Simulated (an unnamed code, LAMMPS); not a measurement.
# Glassy 53P2O5-24SrO-24Li2O (mol %) (83 atoms) under strain

Aim: relax glassy 53P2O5-24SrO-24Li2O (mol %) (83 atoms), then change its volume and shape to read moduli from the stress.

Method: Kohn-Sham DFT, PBE, PAW (set soft_2), plane waves, in the unnamed code.

## Step 1: Starting point

The cell holds 83 atoms: 18 P, 4 Sr, 8 Li and 53 O. Its edges and angles: a = 10.406 Å, b = 10.406 Å, c = 10.406 Å, α = 90.0°, β = 90.0°, γ = 90.0°. 83 atoms (18 P, 4 Sr, 8 Li, 53 O) placed at random at 2.74 g/cm³, melted at 4000 K for 10 ps at fixed volume with the Morse and Coulomb pair potential with partial charges (Pedone, Malavasi, Menziani, Cormack and Segre, J. Phys. Chem. B 110, 11780 (2006)). Quenched from 4000 K to 300 K at 20 K/ps and fixed volume, held 10 ps at zero pressure, then minimised at fixed cell.

Limits known from the start: The quench rate of 20 K/ps is many orders above laboratory rates, so the cell is likely richer in defects and strain than a real sample. The starting topology of bonds comes from the classical model, and needn't be the one that DFT or experiment would give. The Brillouin zone is sampled at Γ only.

## Step 2: Single point at the start

The forces at the start show how far the geometry lies from a minimum of this functional.

File input.yaml:

```yaml
crystal:
  lattice:
    - [10.40597, 0.0, 0.0]
    - [0.0, 10.40597, 0.0]
    - [0.0, 0.0, 10.40597]
  atoms:
    - { symbol: P, position: [0.17508, 0.44774, 0.09774] }
    - { symbol: P, position: [0.4679, 0.07505, 0.31978] }
    - { symbol: P, position: [0.0524, 0.96593, 0.54164] }
    - { symbol: P, position: [0.16367, 0.50808, 0.6234] }
    - { symbol: P, position: [0.34917, 0.87866, 0.91006] }
    - { symbol: P, position: [0.1088, 0.76968, 0.76428] }
    - { symbol: P, position: [0.78344, 0.36049, 0.32199] }
    - { symbol: P, position: [0.21126, 0.21183, 0.27015] }
    - { symbol: P, position: [0.6812, 0.29494, 0.83634] }
    - { symbol: P, position: [0.30339, 0.14604, 0.78683] }
    - { symbol: P, position: [0.53497, 0.18893, 0.59678] }
    - { symbol: P, position: [0.89532, 0.75413, 0.40062] }
    - { symbol: P, position: [0.52837, 0.4501, 0.43608] }
    - { symbol: P, position: [0.01632, 0.03003, 0.13707] }
    - { symbol: P, position: [0.491, 0.67826, 0.61971] }
    - { symbol: P, position: [0.1507, 0.61271, 0.34447] }
    - { symbol: P, position: [0.66946, 0.91552, 0.58928] }
    - { symbol: P, position: [0.71909, 0.72864, 0.15984] }
    - { symbol: Sr, position: [0.00423, 0.25737, 0.82879] }
    - { symbol: Sr, position: [0.77958, 0.64217, 0.80543] }
    - { symbol: Sr, position: [0.52285, 0.47519, 0.09489] }
    - { symbol: Sr, position: [0.8264, 0.9571, 0.90762] }
    - { symbol: Li, position: [0.86232, 0.45346, 0.053] }
    - { symbol: Li, position: [0.42265, 0.77751, 0.22824] }
    - { symbol: Li, position: [0.37255, 0.42588, 0.84974] }
    - { symbol: Li, position: [0.75934, 0.06304, 0.32423] }
    - { symbol: Li, position: [0.3173, 0.84777, 0.45205] }
    - { symbol: Li, position: [0.72057, 0.1566, 0.11501] }
    - { symbol: Li, position: [0.02136, 0.26234, 0.52147] }
    - { symbol: Li, position: [0.2312, 0.85885, 0.20897] }
    - { symbol: O, position: [0.3429, 0.14503, 0.27371] }
    - { symbol: O, position: [0.12458, 0.63593, 0.69767] }
    - { symbol: O, position: [0.22824, 0.8144, 0.84197] }
    - { symbol: O, position: [0.25431, 0.712, 0.32798] }
    - { symbol: O, position: [0.04965, 0.89253, 0.16531] }
    - { symbol: O, position: [0.75218, 0.34561, 0.1802] }
    - { symbol: O, position: [0.4915, 0.13396, 0.45521] }
    - { symbol: O, position: [0.9931, 0.76356, 0.8493] }
    - { symbol: O, position: [0.78203, 0.39863, 0.82538] }
    - { symbol: O, position: [0.9097, 0.42669, 0.33706] }
    - { symbol: O, position: [0.1698, 0.54668, 0.4774] }
    - { symbol: O, position: [0.2849, 0.50457, 0.0239] }
    - { symbol: O, position: [0.97329, 0.08096, 0.57196] }
    - { symbol: O, position: [0.74426, 0.18161, 0.90327] }
    - { symbol: O, position: [0.56288, 0.34056, 0.90618] }
    - { symbol: O, position: [0.96504, 0.87642, 0.45288] }
    - { symbol: O, position: [0.33422, 0.86746, 0.05268] }
    - { symbol: O, position: [0.76679, 0.89119, 0.69266] }
    - { symbol: O, position: [0.17093, 0.26426, 0.39617] }
    - { symbol: O, position: [0.80998, 0.74798, 0.27923] }
    - { symbol: O, position: [0.57618, 0.10864, 0.2323] }
    - { symbol: O, position: [0.08098, 0.86795, 0.65517] }
    - { symbol: O, position: [0.47114, 0.82832, 0.8559] }
    - { symbol: O, position: [0.71722, 0.92713, 0.4537] }
    - { symbol: O, position: [0.27848, 0.25534, 0.87622] }
    - { symbol: O, position: [0.35612, 0.72946, 0.61074] }
    - { symbol: O, position: [0.3415, 0.02285, 0.86479] }
    - { symbol: O, position: [0.77338, 0.23858, 0.39877] }
    - { symbol: O, position: [0.59891, 0.04329, 0.62012] }
    - { symbol: O, position: [0.6351, 0.2481, 0.70166] }
    - { symbol: O, position: [0.88399, 0.06718, 0.18023] }
    - { symbol: O, position: [0.52195, 0.33575, 0.53089] }
    - { symbol: O, position: [0.76973, 0.61888, 0.07714] }
    - { symbol: O, position: [0.71676, 0.84751, 0.07948] }
    - { symbol: O, position: [0.18322, 0.10959, 0.71778] }
    - { symbol: O, position: [0.58785, 0.68683, 0.20716] }
    - { symbol: O, position: [0.66562, 0.44146, 0.37748] }
    - { symbol: O, position: [0.57553, 0.79917, 0.59295] }
    - { symbol: O, position: [0.05326, 0.42715, 0.02399] }
    - { symbol: O, position: [0.43492, 0.43166, 0.32819] }
    - { symbol: O, position: [0.03221, 0.06145, 0.99568] }
    - { symbol: O, position: [0.06058, 0.41044, 0.64567] }
    - { symbol: O, position: [0.29152, 0.46485, 0.67205] }
    - { symbol: O, position: [0.83455, 0.68628, 0.51219] }
    - { symbol: O, position: [0.43919, 0.93497, 0.33386] }
    - { symbol: O, position: [0.5091, 0.57865, 0.50594] }
    - { symbol: O, position: [0.21274, 0.31966, 0.16687] }
    - { symbol: O, position: [0.1517, 0.53334, 0.22] }
    - { symbol: O, position: [0.54761, 0.60443, 0.72942] }
    - { symbol: O, position: [0.17554, 0.97898, 0.46714] }
    - { symbol: O, position: [0.41197, 0.173, 0.68708] }
    - { symbol: O, position: [0.1141, 0.11514, 0.21316] }
    - { symbol: O, position: [0.01981, 0.67864, 0.36168] }
kpoints:
  mp_grid: { grid: [1, 1, 1] }
hamiltonian:
  xc: pbe
scf:
  occupations: { method: fixed }
output:
  forces: true
```

On the command line:

```console
> dft run input.yaml --threads 4 --pin off --max-ram 8192MiB --backend cpu --events-out ev --progress --plain --runs-dir out
```

Numbers of over 12 decimals in the logs are rounded to 6 here.

The program printed:

```text
Engine: dft, aarch64-unknown-linux-gnu
Pseudopotentials: kind: paw
Pseudopotential: P, paw, valence charge 5, recommended cutoff 420 eV (normal), P.paw
Pseudopotential: Sr, paw, valence charge 10, recommended cutoff 420 eV (normal), Sr.paw
Pseudopotential: Li, paw, valence charge 3, recommended cutoff 420 eV (normal), Li.paw
Pseudopotential: O, paw, valence charge 6, recommended cutoff 420 eV (normal), O.paw
Functional definition: PBE
  parameter kappa = 0.804
  parameter beta = 0.066725
  exchange = pbe_x(kappa = kappa, mu = beta*pi^2/3)
  correlation = pbe_c(beta = beta)
Crystal: 83 atoms, lattice volume = 1126.802 Å³
Basis set: ecut = 420 eV, 22119 PW (Γ), exchange–correlation on 144×144×144 points (8 copies of the dense FFT grid, shifted against one another)
Bands: 319, of which v1, the nominal top of the filled ones, is band 236 counted from 1 (235 counted from 0)
Symmetry: 1 space group operations
Space group: P1 (ITA 1), of the structure as read, at distance tolerance 1.0e-4 Å
k-points: 1
Non-local potential: P, projectors of the file, l = 0: 2, l = 1: 2, l = 2: 2
Non-local potential: Sr, projectors of the file, l = 0: 3, l = 1: 2, l = 2: 2
Non-local potential: Li, projectors of the file, l = 0: 3, l = 1: 2, l = 2: 1
Non-local potential: O, projectors of the file, l = 0: 2, l = 1: 2, l = 2: 1
PAW form: soft (Blöchl's): semilocal exchange-correlation on the pseudo side does not see the compensation charge
PAW one-centre angular grid: P, 110 points (default); XC on 64 Gauss nodes
PAW one-centre angular grid: Sr, 110 points (default); XC on 64 Gauss nodes
PAW one-centre angular grid: Li, 110 points (default); XC on 64 Gauss nodes
PAW one-centre angular grid: O, 110 points (default); XC on 64 Gauss nodes
Initial density: superposition of atomic densities (neutral atoms: chi_scale 0, normalization atom), corrected by the library's trained network
Initial wavefunctions: pseudopotential atomic-orbital guess
Functional: x = pbe(κ = 0.804, μ = 0.219515), c = pbe(β = 0.066725)
SCF iter   1: F=—  HF=-59537.879893 eV  |F-HF|=—  |Δ(HF+E_count)|=         —  Δρ=3.56e-3  dr2=1.86e-1  ethr=1.77e-3  ⟨swp⟩=8.0  Hψ=1182  notcnv=0  defer=81
preconditioner: auto → Resta (q_TF=auto, 2.360 Å⁻¹)  ε∞=3.0  [insulator: Δε(μ)=2.870 eV  Ē_g=16.622 eV  n_scr=250 (ndim 8)  ℏωp=23.4 eV  f_vac=0.161  ε∞_Penn≈3.0]
SCF iter   2: F=—  HF=-59537.855911 eV  |F-HF|=—  |Δ(HF+E_count)|=   2.40e-2  Δρ=1.90e-3  dr2=4.06e-2  ethr=3.94e-5  ⟨swp⟩=4.0  Hψ=563  notcnv=0  defer=81
SCF iter   3: F=—  HF=-59537.853110 eV  |F-HF|=—  |Δ(HF+E_count)|=   2.80e-3  Δρ=8.06e-4  dr2=1.29e-2  ethr=8.61e-6  ⟨swp⟩=4.0  Hψ=450  notcnv=0  defer=69
automatic band count: iteration 3 solves 307 bands in place of 319: the levels show a gap, and the empty bands left out lie too high to hold charge; the band table lists the bands solved (type scf.n_extra_bands for more)
SCF iter   4: F=—  HF=-59537.851041 eV  |F-HF|=—  |Δ(HF+E_count)|=   2.07e-3  Δρ=3.07e-4  dr2=1.28e-3  ethr=2.73e-6  ⟨swp⟩=4.0  Hψ=440  notcnv=0  defer=69
SCF iter   5: F=—  HF=-59537.850963 eV  |F-HF|=—  |Δ(HF+E_count)|=   7.75e-5  Δρ=1.72e-4  dr2=2.96e-4  ethr=2.70e-7  ⟨swp⟩=3.0  Hψ=498  notcnv=0  defer=69
SCF iter   6: F=—  HF=-59537.850975 eV  |F-HF|=—  |Δ(HF+E_count)|=   1.13e-5  Δρ=5.60e-5  dr2=2.88e-5  ethr=6.26e-8  ⟨swp⟩=3.0  Hψ=468  notcnv=0  defer=69
SCF iter   7: F=—  HF=-59537.853089 eV  |F-HF|=—  |Δ(HF+E_count)|=   2.11e-3  Δρ=2.04e-5  dr2=4.14e-6  ethr=6.10e-9  ⟨swp⟩=3.0  Hψ=623  notcnv=0  defer=69
SCF iter   8: F=—  HF=-59537.853090 eV  |F-HF|=—  |Δ(HF+E_count)|=   1.41e-6  Δρ=8.57e-6  dr2=6.98e-7  ethr=8.76e-10  ⟨swp⟩=3.0  Hψ=469  notcnv=0  defer=69
SCF iter   9: F=-59537.853091 eV  HF=-59537.853091 eV  |F-HF|=5.27e-8  |Δ(HF+E_count)|=   3.04e-7  Δρ=2.26e-6  dr2=5.72e-8  ethr=2.12e-11  ⟨swp⟩=4.0  Hψ=1203  notcnv=0
SCF 1 converged in 9 iterations: F = -59537.853091 eV  dr2 = 5.72e-8
  greatest PAW one-centre occupation: 1.000 electrons in one spin orbital (limit 2), on the Li atom at site 29 (counted from 0), in its partial waves of l = 0
SCF converged after 9 iterations
Free energy (F): -59537.853091 eV
Harris-Foulkes:  -59537.853091 eV  (|F-HF|=5.27e-8)
Internal energy: -59537.853091 eV  (E = F + TS)
E sigma→0 (E₀):  -59537.853091 eV
Fermi energy:    4.333779 eV
--- Per-component energies (eV) ---
  E_band       = -3155.495443
  E_kinetic    = 12009.635609
  E_local      = -33226.848502  (includes V_loc(G=0)·N_el)
  E_nonlocal   = 3639.178730
  E_hartree    = 11833.494941
  E_xc         = -5845.062099
  E_vxc        = -6905.281352  (∫ρ·V_xc dr)
  E_paw        = -29609.891536  (= ΣΔE_a)
  E_vpaw       = -2339.304968  (= ΣTr[D̂ρ^β])
  E_aug_tail   = 0.133968  (compensation charges beyond the density's cutoff)
  E_ewald      = -18338.494201
  E_smearing   = -0.000000  (= −TS)
  E_closure    = -0.000000  (closes the sum)
  Σ components = -59537.853091   (vs F -59537.853091, Δ=0.00e0)
--- Forces (eV/Å), atoms counted from 1 ---
  atom   1  P     -0.32852639    -0.49617123    -1.24420358
  atom   2  P      2.08824240    -0.71148593    -0.12265379
  atom   3  P      1.51640809     1.12187639    -2.18332684
  atom   4  P      2.18059702    -1.97696920     1.71472380
  atom   5  P      3.13620991    -0.21902013     0.25376214
  atom   6  P     -0.37791344     0.95848440     0.15690141
  atom   7  P      2.39920335    -1.61485597     0.53919355
  atom   8  P     -2.40819686     0.31590629     2.73553917
  atom   9  P     -1.07931855    -0.32345198     1.22153577
  atom  10  P     -3.11650529    -0.69210032     0.36948141
  atom  11  P      0.09614014    -0.78119047    -0.38696716
  atom  12  P     -1.68297360    -1.16543451     3.93626261
  atom  13  P      0.35852182    -1.67861208    -2.04616219
  atom  14  P     -1.12840926    -1.93532328    -0.90203532
[...]
atom  82  O      1.92651184     1.11502741     1.08341942
  atom  83  O      1.03062999    -1.17799732    -1.67895983
  max |Σ_I F_I| component: 1.32e-4 eV/Å
```

The job ended after 12 s (4 threads of Arm Neoverse V1, shared host; peak memory 1.2 GiB).

The r.m.s. force at the start is 1.1 eV/Å.

[end of part 1 of 4]

[Logs are printed without paths, hosts, clocks, repeated set-up lines and the standing remarks that a program may print on its own settings, such as how far it seeks lower states.]

[Hosts, paths, dates, database ids (printed as entryN), source tags and the programs' standing remarks are cut or masked in the printed files.]
